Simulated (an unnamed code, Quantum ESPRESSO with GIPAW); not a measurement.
# BN: reducing one 15N shielding tensor by hand

A GIPAW calculation (PBEsol, plane-wave PAW, Quantum ESPRESSO with GIPAW in a patched development version; no macroscopic shape term) gives this shielding tensor, in ppm and Cartesian axes, for one N site of BN (atom 1; bound to B3; site symmetry mm2):

```
     29.69        0.00        0.00
      0.00      255.91        0.00
      0.00        0.00       32.89
```

The cell is the Fmm2 form of a database entry, static and at 0 K.

**Task.** Find the isotropic shielding, the principal values, span and skew, and the reduced anisotropy and asymmetry.

1. The isotropic value is a third of the trace: (29.69 + 255.91 + 32.89) / 3 = 106.2 ppm.

2. Line positions depend to first order on the symmetric part alone, (σ + σᵀ)/2, which here differs from the tensor by rounding at most. Less the isotropic value it is

```
    -76.47        0.00        0.00
      0.00      149.75        0.00
      0.00        0.00      -73.27
```

3. For this traceless matrix D, let p = tr(D²)/6 = 5607 and q = det(D)/2 = 419549. With φ = arccos(q / p^(3/2)) / 3 = 0.71°, the eigenvalues are 2√p cos(φ + 120°·m): 149.7, -73.3 and -76.5. So σ11 = 29.7, σ22 = 32.9 and σ33 = 255.9 ppm.

4. Span Ω = σ33 − σ11 = 226.2 ppm. Skew κ = 3(σ_iso − σ22)/Ω = 0.97.

5. In the Haeberlen order, zz is the value farthest from σ_iso (255.9), yy the nearest (32.9). The reduced anisotropy is σ_zz − σ_iso = 149.7 ppm and η = (σ_yy − σ_xx)/(σ_zz − σ_iso) = 0.02.

6. From the shielding alone, a static powder pattern of a rigid site is 226.2 ppm wide, with its peak 223.0 ppm from the most shielded edge.

Measured cost of this study's runs, whether or not they are used above (PBEsol, BN, 2 atoms, k-mesh 8×8×8, cutoff 55 Ry), all on 4 MPI ranks of Intel Xeon 6975P-C (Granite Rapids), shared host:

| program | run | wall time |
| --- | --- | --- |
| Quantum ESPRESSO's pw.x | SCF | 4.8 s |
| Quantum ESPRESSO's gipaw.x | NMR shieldings | 30 s |

Each time is that of one step. Some steps read the files of earlier runs, which need not all be listed here.

[Banner, clock, file and message-heading lines were taken out of the pw.x and gipaw.x logs.]

[Logs are printed without paths, hosts, clocks, repeated set-up lines and the standing remarks that a program may print on its own settings, such as how far it seeks lower states.]

[Hosts, paths, dates, database ids (printed as entryN), source tags and the programs' standing remarks are cut or masked in the printed files.]

[This study's Quantum ESPRESSO runs used a patched development version (8.0dev).]
